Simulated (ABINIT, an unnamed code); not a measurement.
# A GW chain in ABINIT: Na3P (P6_3/mmc), part 3 of 3

Aim: the G0W0 gap of Na3P (P6_3/mmc) on LDA, step by step.

ABINIT 10.8.3; LDA and many-body steps on it, plane waves. Known limits of the many-body steps: not at the basis limit; screening runs away on this mesh; coarse k mesh.

So far. Step 4 (Empty states on the mesh, 3×3×1 mesh, 136 bands): On this mesh the gap is 0.329 eV. Step 5 (Screening, 3×3×1 mesh, 124 bands, screening to 98 eV): Local fields lower ε∞ by 12 %. The value itself is an artefact of the mesh, where one narrow direct gap carries too much weight.

## Step 6: Self-energy, 3×3×1 mesh, 124 bands, screening to 98 eV

The self-energy is evaluated for the states that the input lists, and the levels follow from it, in one-shot runs by the linearised quasiparticle equation.

This step: G0W0 on LDA, plane waves, norm-conserving pseudopotentials.

Input file run.abi:

```
acell 3*1.0 Angstrom
rprim 
  4.979999999973 0.000000000006 0.000000000000
  -2.489999999992 4.312806510820 0.000000000000
  0.000000000000 0.000000000000 8.797000000000
ntypat 2
znucl 11 15
natom 8
typat 1 1 1 1 1 1 2 2
xred 
  0.000000000000 0.000000000000 0.250000000000
  0.000000000000 0.000000000000 0.750000000000
  0.333333333333 0.666666666667 0.583000000000
  0.666666666667 0.333333333333 0.083000000000
  0.333333333333 0.666666666667 0.917000000000
  0.666666666667 0.333333333333 0.417000000000
  0.333333333333 0.666666666667 0.250000000000
  0.666666666667 0.333333333333 0.750000000000
pp_dirpath "pseudos"
pseudos "Na.upf, P.upf"
ecut 38
ngkpt 3 3 1
nshiftk 1
shiftk 0 0 0
kptopt 1
chksymbreak 0
istwfk *1
occopt 1
irdwfk 1
optdriver 4
nband 124
gwcalctyp 0
ecutsigx 38
symsigma 1
nkptgw 1
kptgw 
  0.0000000000 0.0000000000 0.0000000000
bdgw 
  31 34
ecuteps 3.6
irdscr 1
ppmodel 1
indata_prefix "in"
outdata_prefix "out"
tmpdata_prefix "tmp"
```

Started as:

```console
> OMP_NUM_THREADS=1 mpirun -n 4 abinit run.abi > log
```

Numbers of over 12 decimals in the logs are rounded to 6 here.

Log:

```text
.Version 10.8.3 of ABINIT. v10.8.2 released Aug 2026.

 Symmetries : space group P6_3/m m c (#194); Bravais hP (primitive hexag.)
[... echo of the input left out ...]
== DATASET  1 ==================================================================
-   mpi_nproc: 4, omp_nthreads: 1 (-1 if OMP is not activated)

--- !DatasetInfo
iteration_state: {dtset: 1, }
dimensions: {natom: 8, nkpt: 3, mband: 124, nsppol: 1, nspinor: 1, nspden: 1, mpw: 14295, }
cutoff_energies: {ecut:  38.0, pawecutdg:  -1.0, }
electrons: {nelect:   6.40000000E+01, charge:   0.00000000E+00, occopt:   1.00000000E+00, tsmear:   1.00000000E-02, }

 SIGMA: Calculation of the GW corrections

 Based on a program developped by R.W. Godby, V. Olevano, G. Onida, and L. Reining.
 Incorporated in ABINIT by V. Olevano, G.-M. Rignanese, and M. Torrent.
.Using double precision arithmetic ; gwpc =  8

[... cell and pseudopotentials left out ...]
--------------------------------------------------------------------------------

 ==== K-mesh for the wavefunctions ====
 Number of points in the irreducible wedge :     3
[... list of points left out ...]
 Together with 24 symmetry operations and time-reversal symmetry
 yields     9 points in the full Brillouin Zone.

 ==== Q-mesh for screening function ====
 Number of points in the irreducible wedge :     3
[... list of points left out ...]
 Together with 24 symmetry operations and time-reversal symmetry
 yields     9 points in the full Brillouin Zone.

 vcoul_init : cutoff-mode = AUXILIARY_FUNCTION
 q-points for optical limit:   1
     1)      0.000010    0.000020    0.000030
 setmesh: FFT mesh size selected  =    45x   45x   96
          total number of points  =       194400

 Number of electrons calculated from density =   64.0000; Expected =   64.0000
 average of density, n =  0.050195
 r_s =    1.6817
 omega_plasma =   21.6115 [eV]

 === KS Band Gaps ===
  >>>> For spin  1
   Minimum direct gap =   0.3292 [eV], located at k-point      :   0.0000  0.0000  0.0000
   Fundamental gap    =   0.3292 [eV], Top of valence bands at :   0.0000  0.0000  0.0000
                                       Bottom of conduction at :   0.0000  0.0000  0.0000
 SIGMA fundamental parameters:
 PLASMON POLE MODEL  1
 number of plane-waves for SigmaX                14285
 number of plane-waves for SigmaC and W            393
 number of plane-waves for wavefunctions         14285
 number of bands                                   124
 number of independent spin polarizations            1
 number of spinorial components                      1
 number of k-points in IBZ                           3
 number of q-points in IBZ                           3
 number of symmetry operations                      24
 number of k-points in BZ                            9
 number of q-points in BZ                            9
 number of frequencies for dSigma/dE                 9
 frequency step for dSigma/dE [eV]                0.25
 number of omega for Sigma on real axis              0
 max omega for Sigma on real axis  [eV]           0.00
 zcut for avoiding poles [eV]                     0.10

 EPSILON^-1 parameters (SCR file):
 dimension of the eps^-1 matrix on file            393
 dimension of the eps^-1 matrix used               393
 number of plane-waves for wavefunctions         14285
 number of bands                                   124
 number of q-points in IBZ                           3
 number of frequencies                               2
 number of real frequencies                          1
 number of imag frequencies                          1

 matrix elements of self-energy operator (all in [eV])

 Perturbative Calculation

--- !SelfEnergy_ee
iteration_state: {dtset: 1, }
kpoint     : [   0.000,    0.000,    0.000, ]
spin       : 1
KS_gap     :    0.329
QP_gap     :    0.827
Delta_QP_KS:    0.498
data: !SigmaeeData |
     Band     E0 <VxcDFT>   SigX SigC(E0)      Z dSigC/dE  Sig(E)    E-E0       E
       31   1.365 -10.568 -12.734   1.976   0.724  -0.381 -10.705  -0.137   1.228
       32   1.365 -10.568 -12.734   1.976   0.724  -0.381 -10.705  -0.137   1.228
       33   1.694  -7.999  -4.568  -2.958   0.762  -0.312  -7.639   0.361   2.055
       34   3.649  -8.837  -4.689  -3.370   0.764  -0.308  -8.242   0.596   4.245

== END DATASET(S) ==============================================================
================================================================================

 -outvars: echo values of variables after computation  --------
           etotal      0.0000000000E+00
            nband         124
             nkpt           3
          spgroup         194
 [... the other variables as echoed above ...]

 Calculation completed.
```

Hardware: 4 MPI ranks of Arm Neoverse V1, shared host.

Numbers from this step:

```
G0W0 gap on the points computed              : 0.8270 eV
starting gap on the mesh                     : 0.3293 eV
k of the valence top                         : 0, 0, 0
k of the conduction bottom                   : 0, 0, 0
Z at the valence top                         : 0.724
Z at the conduction bottom                   : 0.762
least direct G0W0 gap on the computed points : 0.8270 eV
```

The gap on the mesh goes from 0.33 eV to 0.83 eV, a correction of +0.50 eV.

Limits: finite bands, cutoff and mesh; coarse k mesh. v1 is the top filled band, c1 the lowest empty one. Levels before and after the correction, in eV, zero at the valence-band top of each column:

|  | conduction bottom | valence top |
| --- | --- | --- |
| Kohn-Sham | 0.33 | 0.00 |
| G0W0 | 0.83 | 0.00 |

|  | level | energy (eV) |
| --- | --- | --- |
| Kohn-Sham | Γ v2-v1 | 0.000 |
| Kohn-Sham | Γ c1 | 0.329 |
| Kohn-Sham | Γ c2 | 2.284 |
| G0W0 | Γ v2-v1 | 0.000 |
| G0W0 | Γ c1 | 0.827 |
| G0W0 | Γ c2 | 3.017 |

## Step 8: What came out

| Property | Result |
| --- | --- |
| LDA gap | 0.33 eV, direct |
| G0W0 gap on the mesh | 0.83 eV |
| GW settings | 3×3×1 mesh, 124 bands, screening to 98 eV, Godby-Needs plasmon pole |
| known limits | not at the basis limit; screening runs away on this mesh; coarse k mesh |

G0W0 moves the gap on the mesh from 0.33 eV to 0.83 eV (+0.50 eV), with Z of 0.72 and 0.76 at the edges. Local fields lower the RPA ε∞ on this mesh from 241.88 to 212.30; a Γ-centred mesh this coarse tends to raise both, most where the direct gap is narrow, while a short band sum lowers them. Only 1 of the mesh's irreducible points was corrected, so a valley elsewhere could overtake. Bands and cutoff are finite, so the gap is not at the basis limit. The miss can reach some tenths of an eV and take either sign; the mesh is an error of its own. In the G0W0 run levels were corrected at 1 k point alone, so a gap called «on the mesh» is the least over those, and an edge elsewhere would be missed. The 3×3×1 mesh is coarse for this cell, which bears on the long-range parts of exchange and screening. On this mesh the RPA ε∞ passes 90, more than nearly any semiconductor shows; a coarse mesh does this where one point with a narrow direct gap carries much weight. The screening is then too strong, and the G0W0 gap should not be taken as the material's.

[Paths, hosts, dates, memory and timing lines, banners, echoed tables and standing remarks are left out of the program output.]

[Logs are printed without paths, hosts, clocks, repeated set-up lines and the standing remarks that a program may print on its own settings, such as how far it seeks lower states.]

[Runs of the session that timed out or met a known fault of the program may be left out.]

[Hosts, paths, dates, database ids (printed as entryN), source tags and the programs' standing remarks are cut or masked in the printed files.]

[G0W0 gaps are taken among the corrected bands and points alone; a level outside them can change the order at an edge.]

[Where the unnamed code stands beside ABINIT at settings called matched, ABINIT's density can come from a denser mesh and the files from another edition; pairs whose starting gaps differed by over 0.03 eV were left out, so agreement reads better than it is.]
